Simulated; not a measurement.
# SrO (Fm-3m):V_O, thermodynamic levels from a 36-atom cell

Wanted: the transition levels of a vacancy in SrO (Fm-3m), from a cell of 36 host atoms with 1 O taken out.

Program: an electronic-structure code. Level of theory: place-levels on r2SCAN runs: charge-transition levels and formation energies with image-charge correction and potential alignment at the atomic sites; PAW set soft_1. Results are calculated unless marked as measured.

## 1. Starting point

The cell holds 35 atoms: 18 Sr and 17 O. Cell: a = 7.298 Å, b = 10.947 Å, c = 10.947 Å, α = 60.0°, β = 60.0°, γ = 60.0°. It derives from SrO (space group Fm-3m). Nearest the centre at fractional (0.500, 0.333, 0.667): Sr9 at 2.58 Å, Sr23 at 2.58 Å, Sr11 at 2.58 Å, Sr5 at 2.58 Å, Sr21 at 2.58 Å, Sr27 at 2.58 Å, O20 at 3.65 Å, O6 at 3.65 Å.

As a file:

```xyz
35
Lattice="0.0000 5.1603 5.1603 7.7404 0.0000 7.7404 7.7404 7.7404 0.0000" Properties=species:S:1:pos:R:3 pbc="T T T"
Sr    2.5801    2.5801    2.5801
O     0.0000    0.0000    0.0000
Sr    5.1603    5.1603    2.5801
O     2.5801    2.5801    0.0000
Sr    7.7404    7.7404    2.5801
O     5.1603    5.1603    0.0000
Sr    5.1603    2.5801    5.1603
O     2.5801    0.0000    2.5801
Sr    7.7404    5.1603    5.1603
O     5.1603    2.5801    2.5801
Sr   10.3205    7.7404    5.1603
O     7.7404    5.1603    2.5801
Sr    7.7404    2.5801    7.7404
O     5.1603    0.0000    5.1603
Sr   10.3205    5.1603    7.7404
O     7.7404    2.5801    5.1603
Sr   12.9007    7.7404    7.7404
O    10.3205    5.1603    5.1603
Sr    2.5801    5.1603    5.1603
O     0.0000    2.5801    2.5801
Sr    5.1603    7.7404    5.1603
O     2.5801    5.1603    2.5801
Sr    7.7404   10.3205    5.1603
O     5.1603    7.7404    2.5801
Sr    5.1603    5.1603    7.7404
O     2.5801    2.5801    5.1603
Sr    7.7404    7.7404    7.7404
O     5.1603    5.1603    5.1603
Sr   10.3205   10.3205    7.7404
Sr    7.7404    5.1603   10.3205
O     5.1603    2.5801    7.7404
Sr   10.3205    7.7404   10.3205
O     7.7404    5.1603    7.7404
Sr   12.9007   10.3205   10.3205
O    10.3205    7.7404    7.7404
```

The host's dielectric constants go in as inputs: 3.86 for the electrons alone, 21.43 with the ions, computed on the host (DFPT, PBEsol, on the r2SCAN cell), and a cell off the functional's own equilibrium shifts the ionic part.

The cell's shortest repeat is 7.3 Å.

## 2. Charge states

Levels follow from differences of total energies between charge states, each relaxed by itself.

Each atom starts 0.05 Å or so off its site in a random direction: a symmetric start keeps its symmetry, and would miss off-centre moves and Jahn–Teller distortions. Forces are taken at one point at (¼, ¼, ¼). The cell holds 1 electron more than the neutral one, with a uniform background that keeps it neutral on the whole. The electron count is odd, so at least one spin is unpaired; this run locks the moment at 1 μB.

The sampling was tested on the host first: at the k-points planned (1x1x1 shifted 0.25 0.25 0.25) its energy lies 0.000 eV an atom from the dense-mesh value, under the bound of 0.02 eV set for this test; that bounds the host's error, not the defect's.

One state's input; the others differ in charge, spin, start and seed, and in occupations where the table says so.

File qm1_M1.relax/input.yaml:

```yaml
crystal:
  lattice:
    - [0.0, 2.58013597, 2.58013597]
    - [2.58013597, 0.0, 2.58013597]
    - [2.58013597, 2.58013597, 0.0]
  atoms:
    - { symbol: Sr, position: [0.5, 0.5, 0.5] }
    - { symbol: O, position: [0.0, 0.0, 0.0] }
  supercell: [2, 3, 3]
  defects: [{ vacancy: 29 }]
total_charge: -1
basis:
  ecutwfc: 500
  xc_grid: 2
hamiltonian:
  xc: r2scan
  pseudopotentials: { kind: paw, paw: { folder: soft_1 } }
kpoints:
  mp_grid: { grid: [1, 1, 1], shift: [0.25, 0.25, 0.25] }
magnetization:
  spin_polarized: true
  initial_magnetization: 1
  spin_locking: { lock_magnetization: hard }
scf:
  occupations: { method: fixed }
  max_iter: 60
output:
  forces: true
  charged_corrections: { epsilon: 3.86, static_epsilon: 21.43 }
relax:
  f_tol: 0.02
  max_steps: 80
  random_displacement: { amplitude: 0.05, seed: 5267 }
checkpoint:
  write: "../qm1_M1.relax.run"
  compress: false
  write_wavefunctions: true
  write_every: 100000
```

Command:

```bash
> dft run input.yaml --threads 4 --pin off --max-ram 7536MiB --backend cpu --events-out ev --progress --plain --runs-dir out
```

The relaxed structure is kept and the sampling changed to a 2×2×2 shifted mesh.

The run of this state that the levels use, under r2SCAN:

File qm1_M1.point/input.yaml:

```yaml
crystal:
  checkpoint: "../qm1_M1.relax.run"
  host: checkpoint
total_charge: -1
basis:
  ecutwfc: 500
  xc_grid: 2
hamiltonian:
  xc: r2scan
  pseudopotentials: { kind: paw, paw: { folder: soft_1 } }
kpoints:
  mp_grid: { grid: [2, 2, 2], shift: [0.5, 0.5, 0.5] }
magnetization:
  spin_polarized: true
  initial_magnetization: 1
  spin_locking: { lock_magnetization: hard }
scf:
  occupations: { method: fermi_dirac, width: 0.01 }
  max_iter: 60
output:
  forces: true
  eigenvalues: true
  charged_corrections:
    epsilon: 3.86
    static_epsilon: 21.43
    defect_position: [0.5, 0.333333, 0.666667]
  eigenstates: { localisation: true }
  populations: true
  efg: {}
checkpoint:
  read: "../qm1_M1.relax.run"
  write: "../qm1_M1.point.run"
  compress: false
  write_wavefunctions: false
  write_every: 100000
```

Relaxations under r2SCAN at one point at (¼, ¼, ¼); times on 4 threads of Arm Neoverse N1, shared host:

| charge | moment (μB) | occupations | outcome | steps | largest displacement against the far atoms (Å) | time |
| --- | --- | --- | --- | --- | --- | --- |
| −1 | 1 | fixed | converged | 5 | 0.08 | 3.6 min |
| 0 | 0 | fixed | converged | 5 | 0.08 | 84 s |
| +1 | 1 | fixed | converged | 4 | 0.13 | 2.6 min |
| +2 | 0 | fixed | converged | 4 | 0.21 | 75 s |

Single points under r2SCAN at a 2×2×2 shifted mesh; times on 4 threads of Arm Neoverse N1, shared host:

| charge | moment (μB) | occupations | outcome | time |
| --- | --- | --- | --- | --- |
| −1 | 1 | fermi-dirac | converged | 3.9 min |
| 0 | 0 | fermi-dirac | converged | 94 s |
| +1 | 1 | fermi-dirac | converged | 3.7 min |
| +2 | 0 | fermi-dirac | converged | 87 s |

Distances (Å) from the ideal centre to the nearest atoms after relaxation with r2SCAN:

| charge | moment (μB) | 1. | 2. | 3. | 4. | 5. | 6. |
| --- | --- | --- | --- | --- | --- | --- | --- |
| −1 | 1 | Sr 2.65 | Sr 2.65 | Sr 2.65 | Sr 2.66 | Sr 2.66 | Sr 2.66 |
| 0 | 0 | Sr 2.65 | Sr 2.65 | Sr 2.65 | Sr 2.65 | Sr 2.65 | Sr 2.67 |
| +1 | 1 | Sr 2.68 | Sr 2.68 | Sr 2.69 | Sr 2.69 | Sr 2.71 | Sr 2.71 |
| +2 | 0 | Sr 2.74 | Sr 2.74 | Sr 2.75 | Sr 2.76 | Sr 2.78 | Sr 2.79 |

## 3. Levels against the band edges, r2SCAN

A charged cell interacts with its images and the background, and its potential has another zero than the host's. place-levels removes the first by a point-charge model, screened by the static dielectric constant since the ions have relaxed around the charge, and the second by comparing potentials at atoms far from the defect.

The host is a run of the defect-free crystal in the same cutoffs, grids and k-points, so that basis and sampling errors cancel in part in the differences. Its band edges come from a run of the primitive cell that searches the zone for them. The host is run in a cell of 18 atoms on a matching mesh. Chemical potentials are energies per atom of O (O2 molecule), run with the same functional and cutoff.

File levels.point.yaml:

```yaml
host:
  run: host.point.run
  levels_from: { run: edges.point.run }
states: [qm1_M1.point.run, q0.point.run, qp1_M1.point.run, qp2.point.run]
geometry_from:
  qm1_M1.point.run: qm1_M1.relax.run
  q0.point.run: q0.relax.run
  qp1_M1.point.run: qp1_M1.relax.run
  qp2.point.run: qp2.relax.run
chemical_potentials:
  O:
    energy: -565.989614
    dataset: <sha256 of the dataset>
epsilon: 3.86
static_epsilon: 21.43
vertical:
  - { from: qm1_M1.point.run, to: qm1_M1.point_neutral.run }
  - { from: qp1_M1.point.run, to: qp1_M1.point_neutral.run }
  - { from: qp2.point.run, to: qp2.point_neutral.run }
```

Command:

```bash
> dft place-levels levels.point.yaml -- --threads 4 --pin off --max-ram 7536MiB
```

Numbers of over 12 decimals in the logs are rounded to 6 here.

The log of the run:

```text
[... repeated set-up lines and file paths are left out, and long positions are rounded to six places ...]
(+2/+1) 1.496 eV above the valence edge, 2.303 eV under the conduction edge
(+1/0) 3.230 eV above the valence edge, 0.569 eV under the conduction edge
(0/-1) 3.814 eV above the valence edge (+4.261 eV without the band-filling correction), in the conduction band
formation energy of charge +2: +2.187 eV with the Fermi level at the valence edge
formation energy of charge +1: +3.683 eV with the Fermi level at the valence edge
formation energy of charge 0: +6.913 eV with the Fermi level at the valence edge
formation energy of charge -1: +10.727 eV with the Fermi level at the valence edge
vertical -1 to 0: no energy, since no alignment is typed
  the change from vertical[0].from (qm1_M1.point.run) to vertical[0].to (qm1_M1.point_neutral.run): by its potential at epsilon 3.86 it is spread over the cell along a vector, with an rms radius of about 6.7 Å (2.9 4.3 4.3 Å across the planes of the cell's [...]
vertical +1 to 0: no energy, since no alignment is typed
  the change from vertical[1].from (qp1_M1.point.run) to vertical[1].to (qp1_M1.point_neutral.run): by its potential at epsilon 3.86 it stands at 0.501 0.333 0.667, with an rms radius of about 1.5 Å (0.8 0.9 0.9 Å across the planes of the cell's vectors); [...]
vertical +2 to 0: no energy, since no alignment is typed
  the change from vertical[2].from (qp2.point.run) to vertical[2].to (qp2.point_neutral.run): by its potential at epsilon 3.86 it stands at 0.501 0.334 0.665, with an rms radius of about 1.4 Å (0.7 0.9 0.9 Å across the planes of the cell's vectors); [...]
  edges by r2scan of host.levels_from (edges.point.run), its mesh sampled to repeats of 32.84 Å (the valence edge +0.062 eV and the conduction edge -0.310 eV from those of the host's own run), gap 3.799 eV; the host is sampled to repeats of 19.31 Å
  the defect's cells are sampled to repeats of 19.31 Å, like sampling
  charge +2: -73734.1588 eV with its correction of +0.396 eV, at epsilon 21.43, aligned at sites: -0.0231 eV, mean over 29 atomic sites at or beyond 3.65 Å from the defect at [0.5000, 0.3333, 0.6667], with +0.000000 for the charge's moments and without [...]
  charge +1: -73725.1474 eV with its correction of +0.037 eV, at epsilon 21.43, aligned at sites: -0.0734 eV, mean over 29 atomic sites at or beyond 3.65 Å from the defect at [0.5000, 0.3333, 0.6667], with +0.000000 for the charge's moments and without [...]
  charge 0: +0.000 eV for its dipole among its images, +0.000 omitted
  charge -1: -73702.6244 eV with its correction of +0.224 eV, at epsilon 21.43, aligned at sites: -0.1134 eV, mean over 29 atomic sites at or beyond 3.65 Å from the defect at [0.5000, 0.3333, 0.6667], with +0.000000 for the charge's moments and without [...]
  states[0] (qm1_M1.point.run): levels filled in part (TS 0.001 eV): its energy is of no whole electron's
  of states[3] (qp2.point.run): it parts from the run that its charge is read beside by 2 carriers, of which the mean alone is read, by its potential at epsilon 3.86, taken for that of held ions (one typed too small widens it): that is narrow, but one of them [...]
  of states[2] (qp1_M1.point.run): its alignment with the host at atomic sites is doubtful: the mean over the far sites moves by +0.1135 eV from their farther parts to their nearer, more than 0.05 eV. [...]
  of states[1] (q0.point.run): its displacements don't fall off away from the defect: farther atoms stand 0.011 Å off the host's places. [...]
  of states[0] (qm1_M1.point.run): it parts from the run at its places by a charge that spreads by about 4.3 Å along one vector (1.5 Å or more is wide), by its potential at epsilon 3.86, taken for that of held ions (one typed too small widens it), where the [...]
  vertical[0].from (qm1_M1.point.run): levels filled in part (TS 0.001 eV): its energy is of no whole electron's
  of vertical[0].from (qm1_M1.point.run): its displacements don't fall off away from the defect: farther atoms stand 0.018 Å off the host's places. [...]
  of vertical[0].to (qm1_M1.point_neutral.run): its displacements don't fall off away from the defect: farther atoms stand 0.018 Å off the host's places. [...]
  of vertical[1].from (qp1_M1.point.run): its displacements don't fall off away from the defect: farther atoms stand 0.018 Å off the host's places. [...]
  of vertical[1].to (qp1_M1.point_neutral.run): its displacements don't fall off away from the defect: farther atoms stand 0.018 Å off the host's places. [...]
  of vertical[2].from (qp2.point.run): its displacements don't fall off away from the defect: farther atoms stand 0.029 Å off the host's places. [...]
  vertical[2].to (qp2.point_neutral.run): levels filled in part (TS 0.004 eV): its energy is of no whole electron's
  of vertical[2].to (qp2.point_neutral.run): its displacements don't fall off away from the defect: farther atoms stand 0.029 Å off the host's places. [...]
```

Wall time 0.63 s (4 threads of Arm Neoverse N1, shared host).

Levels between the charges placed, in eV above the valence top:

|  | gap (eV) | (+2/+1) | (+1/0) | (0/−1) |
| --- | --- | --- | --- | --- |
| r2SCAN | 3.80 | 1.50 | 3.23 | 3.81 |

Corrections by state:

| charge | moment (μB) | image terms and alignment (eV) | band filling (eV) | ε used | over the lowest of its charge, as the program ranks them, band filling apart (eV) |
| --- | --- | --- | --- | --- | --- |
| +2 | 0.0 | 0.396 | - | 21.43 | 0.000 |
| +1 | 1.0 | 0.037 | - | 21.43 | 0.000 |
| 0 | 0.0 | 0.000 | - | - | 0.000 |
| −1 | 1.0 | 0.224 | -0.447 | 21.43 | 0.000 |

The charged structures listed were also run neutral, and place-levels reads from each pair, by the potential or the spins, how wide the charge is by which they differ; that can be the carrier of either run.

| charge | rms radius (Å) | spread where it is widest against the cell (Å) | wide from (Å) | reading |
| --- | --- | --- | --- | --- |
| +2 | 1.4 | 0.68 | 1.03 | narrow |
| +1 | 1.5 | 0.76 | 1.03 | narrow |
| −1 | 6.7 | 4.32 | 1.55 | wide |

The neutral runs of these pairs need not share the spin of the lowest neutral state, and very wide values only mean spread over the cell.

From the program's caveats on the states, each cut to its opening words:

- charge +2: it parts from the run that its charge is read beside by 2 carriers, of which the mean alone is read, by its potential at epsilon 3.86, taken for that of held [...]
- charge +2: its alignment with the host at atomic sites is doubtful: the mean over the far sites moves by +0.2111 eV from their farther parts to their nearer, more than [...]
- charge +2: its displacements don't fall off away from the defect: farther atoms stand 0.029 Å off the host's places
- charge +1 (1 μB): its alignment with the host at atomic sites is doubtful: the mean over the far sites moves by +0.1135 eV from their farther parts to their nearer, more than [...]
- charge +1 (1 μB), −1 (1 μB): its displacements don't fall off away from the defect: farther atoms stand 0.018 Å off the host's places
- charge +1 (1 μB), −1 (1 μB): flagged: stability check not made
- charge 0: its displacements don't fall off away from the defect: farther atoms stand 0.011 Å off the host's places
- charge −1 (1 μB): it parts from the run at its places by a charge that spreads by about 4.3 Å along one vector (1.5 Å or more is wide), by its potential at epsilon 3.86, taken [...]
- charge −1 (1 μB): a band-filling correction moves a carrier to the host's band edge, which changes its energy by -0.447 eV
- charge −1 (1 μB): its moments are held at its close (magnetization.spin_locking), by a field of 0.120 eV a Bohr magneton, and its energy and levels are of the state that this [...]

Chemical potentials of the elements' reference phases, run alike. Formation energy by charge state (elemental references; gap 3.80 eV):

| charge | at valence top (eV) | at conduction bottom (eV) | correction included (eV) |
| --- | --- | --- | --- |
| +2 | 2.19 | 9.79 | 0.40 |
| +1 | 3.68 | 7.48 | 0.04 |
| 0 | 6.91 | 6.91 | 0.00 |
| −1 | 10.73 | 6.93 | -0.22 |

Fermi level (eV), lowest formation energy (eV) and a bar from the least value:
```
     0.00       2.19 
     0.35       2.88 ####
     0.69       3.57 #########
     1.04       4.26 #############
     1.38       4.95 ##################
     1.73       5.41 ####################
     2.07       5.76 #######################
     2.42       6.10 #########################
     2.76       6.45 ###########################
     3.11       6.79 #############################
     3.45       6.91 ##############################
     3.80       6.91 ##############################
```

## 4. The same at the relaxations' own k-points

The relaxations' own energies give the levels at their sampling, for comparison.

File levels.relax_mesh.yaml:

```yaml
host:
  run: host.relax.run
  levels_from: { run: edges.relax.run }
states: [qm1_M1.relax.run, q0.relax.run, qp1_M1.relax.run, qp2.relax.run]
chemical_potentials:
  O:
    energy: -565.989614
    dataset: <sha256 of the dataset>
```

Command:

```bash
> dft place-levels levels.relax_mesh.yaml -- --threads 4 --pin off --max-ram 7536MiB
```

The log of the run:

```text
(+2/+1) 1.458 eV above the valence edge, 2.341 eV under the conduction edge
(+1/0) 3.135 eV above the valence edge, 0.664 eV under the conduction edge
[...]
formation energy of charge +2: +2.197 eV with the Fermi level at the valence edge
formation energy of charge +1: +3.655 eV with the Fermi level at the valence edge
formation energy of charge 0: +6.789 eV with the Fermi level at the valence edge
formation energy of charge -1: +10.659 eV with the Fermi level at the valence edge
  edges by r2scan of host.levels_from (edges.relax.run), its mesh sampled to repeats of 32.84 Å (the valence edge +0.061 eV and the conduction edge -0.796 eV from those of the host's own run), gap 3.799 eV; the host is sampled to repeats of 9.65 Å
[... the lines on each state left out ...]
```

Wall time 0.22 s (4 threads).

Levels between neighbouring charges, in eV above the valence top:

|  | gap (eV) | (+2/+1) | (+1/0) | (0/−1) |
| --- | --- | --- | --- | --- |
| one point at (¼, ¼, ¼) | 3.80 | 1.46 | 3.13 | 3.87 |
| a 2×2×2 shifted mesh | 3.80 | 1.50 | 3.23 | 3.81 |

Going from one point at (¼, ¼, ¼) to a 2×2×2 shifted mesh moves the levels that carry no band-filling term by up to 0.10 eV and formation energies against the elements by up to 0.12 eV; band-filling terms, which differ between samplings, are in these energies.

## 5. Results

```yaml
gap_of_the_host: 3.80 eV (r2SCAN)
level_plus_2_plus_1: 1.50 eV above the valence top
level_plus_1_over_0: 3.23 eV above the valence top
level_0_minus_1: 3.81 eV above the valence top, past the conduction bottom (4.26 eV above the valence top without the band-filling term)
lowest_of_the_charges_placed_just_above_the_valence_top_0p02_ev: +2
lowest_of_the_charges_placed_just_below_the_conduction_bottom_0p02_ev: 0
lowest_formation_energy_at_mid_gap_of_the_charges_run_elemental_references: 5.58 eV
```

**Reading.** Of the charges placed (−1, 0, +1 and +2), the lowest changes at 1.50 eV (+2/+1) and 3.23 eV (+1/0) above the valence top, in a gap of 3.80 eV. Charges above +2 were not placed, so these runs say nothing of levels that involve them. States placed: +2 at 0 μB; +1 at 1 μB; 0 at 0 μB; −1 at 1 μB. Other spin states or structures, where not listed, weren't placed. The program finds carriers beyond a band edge of the host and adds a band-filling term at charge −1 (-0.45 eV); steps to such a charge show no bound level, and a defect level inside a band would be read the same way. Going from one point at (¼, ¼, ¼) to a 2×2×2 shifted mesh moves the levels that carry no band-filling term by up to 0.10 eV and formation energies against the elements by up to 0.12 eV; band-filling terms, which differ between samplings, are in these energies. The program doubts the alignment of potentials for at least one state, a sign that the cell is small. What this leaves open: the images are only 7.3 Å apart; r2SCAN makes the gap too small and tends to spread out bound carriers; where a gas molecule sets a chemical potential or the host's formation energy, its binding is uncorrected; force components of up to 0.14 eV/Å remain in a run at the final settings.

[Logs are printed without paths, hosts, clocks, repeated set-up lines and the standing remarks that a program may print on its own settings, such as how far it seeks lower states.]

[Hosts, paths, dates, database ids (printed as entryN), source tags and the programs' standing remarks are cut or masked in the printed files.]

[Where a table of states has a column of steps, it counts the stored structures, which are thinned; the runs took as many ionic steps or more.]

[A defect's name tells the site on which it was built; relaxed atoms can leave that site.]

[For some hosts the program warned that the k-mesh of the response run may be too coarse for force constants and the static dielectric constant; such warnings are not shown here.]
